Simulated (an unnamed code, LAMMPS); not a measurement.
**What do other settings change for glassy 45P2O5-55ZnO (mol %) (85 atoms)?**

Density of this cell: 3.07 g/cm³. The cell holds 85 atoms: 18 P, 11 Zn and 56 O. Its edges and angles: a = 10.556 Å, b = 10.556 Å, c = 10.556 Å, α = 90.0°, β = 90.0°, γ = 90.0°. 85 atoms (18 P, 11 Zn, 56 O) placed at random at 3.06 g/cm³, melted at 4000 K for 10 ps at fixed volume with the Morse and Coulomb pair potential with partial charges (Pedone, Malavasi, Menziani, Cormack and Segre, J. Phys. Chem. B 110, 11780 (2006)). Quenched from 4000 K to 300 K at 500 K/ps and fixed volume, held 10 ps at zero pressure, then minimised at fixed cell.

Geometry: as built.

Reference run: Kohn-Sham DFT, PBE, PAW (set soft_2), plane waves (unnamed code), cutoff 420 eV, Γ point, fermi-dirac smearing of 0.025 eV.

```
r.m.s. force component                           : 1.203 eV/Å
pressure                                         : 2.166 GPa
gap (highest filled to lowest empty level) : 1.625 eV
SCF cycles                                       : 11
time                                             : 21 s on 4 threads of Arm Neoverse V2, shared host
```

**Question.** The same geometry is run again with each of these changes. How far do the results move, and how long does each run take?
- functional HSE06
- functional r2SCAN (500 eV)
- functional LDA
- functional PBE0
- functional PBEsol
- functional B3LYP
- basis.precision = "f64", basis.xc_grid = 4 and scf.eigensolver.kind = "davidson"

Each row is set against the plane-wave reference (Kohn-Sham DFT, PBE, PAW (set soft_2), plane waves; r.m.s. force component 1.20 eV/Å). Energies are set beside the reference only for runs with its functional, potentials and electron count. Times are for 4 threads of Arm Neoverse V2, shared host. The reference's time includes grids, which some other runs skip.

```
                                                                             run  Δ force, r.m.s. (meV/Å)  share of r.m.s. force (%)  Δ energy (meV/atom)  Δ pressure (GPa)  Δ gap (eV)  cycles     time  host memory (GiB)
                                                                       reference                        -                          -                    -                 -           -      11     21 s                1.5
                                                                functional HSE06                      331                       27.6                    -             -5.24        1.82      20  4.8 min                3.7
                                                      functional r2SCAN (500 eV)                      215                       17.9                    -             -5.37       0.650      11     43 s                3.2
                                                                  functional LDA                      194                       16.1                    -             -7.87     -0.0193      12     19 s                1.4
                                                                 functional PBE0                      332                       27.6                    -             -5.36        2.61      20  4.8 min                3.7
                                                               functional PBEsol                     69.5                       5.78                    -             -3.40     -0.0089      11     18 s                1.5
                                                                functional B3LYP                      298                       24.8                    -             -3.37        2.12      18  4.2 min                3.7
basis.precision = "f64", basis.xc_grid = 4 and scf.eigensolver.kind = "davidson"                    0.008                     7.0e-4              -0.0063                 0           0      11     45 s                2.5
```

Among the changes of functional, dispersion, potentials or spin set against this reference, functional PBE0 moves the forces most, by 332 meV/Å r.m.s. (28 %). The setting basis.precision = "f64", basis.xc_grid = 4 and scf.eigensolver.kind = "davidson" changes forces by 0.008 meV/Å r.m.s. The gap changes by +1.82 eV with HSE06. 

[Logs are printed without paths, hosts, clocks, repeated set-up lines and the standing remarks that a program may print on its own settings, such as how far it seeks lower states.]

[Hosts, paths, dates, database ids (printed as entryN), source tags and the programs' standing remarks are cut or masked in the printed files.]
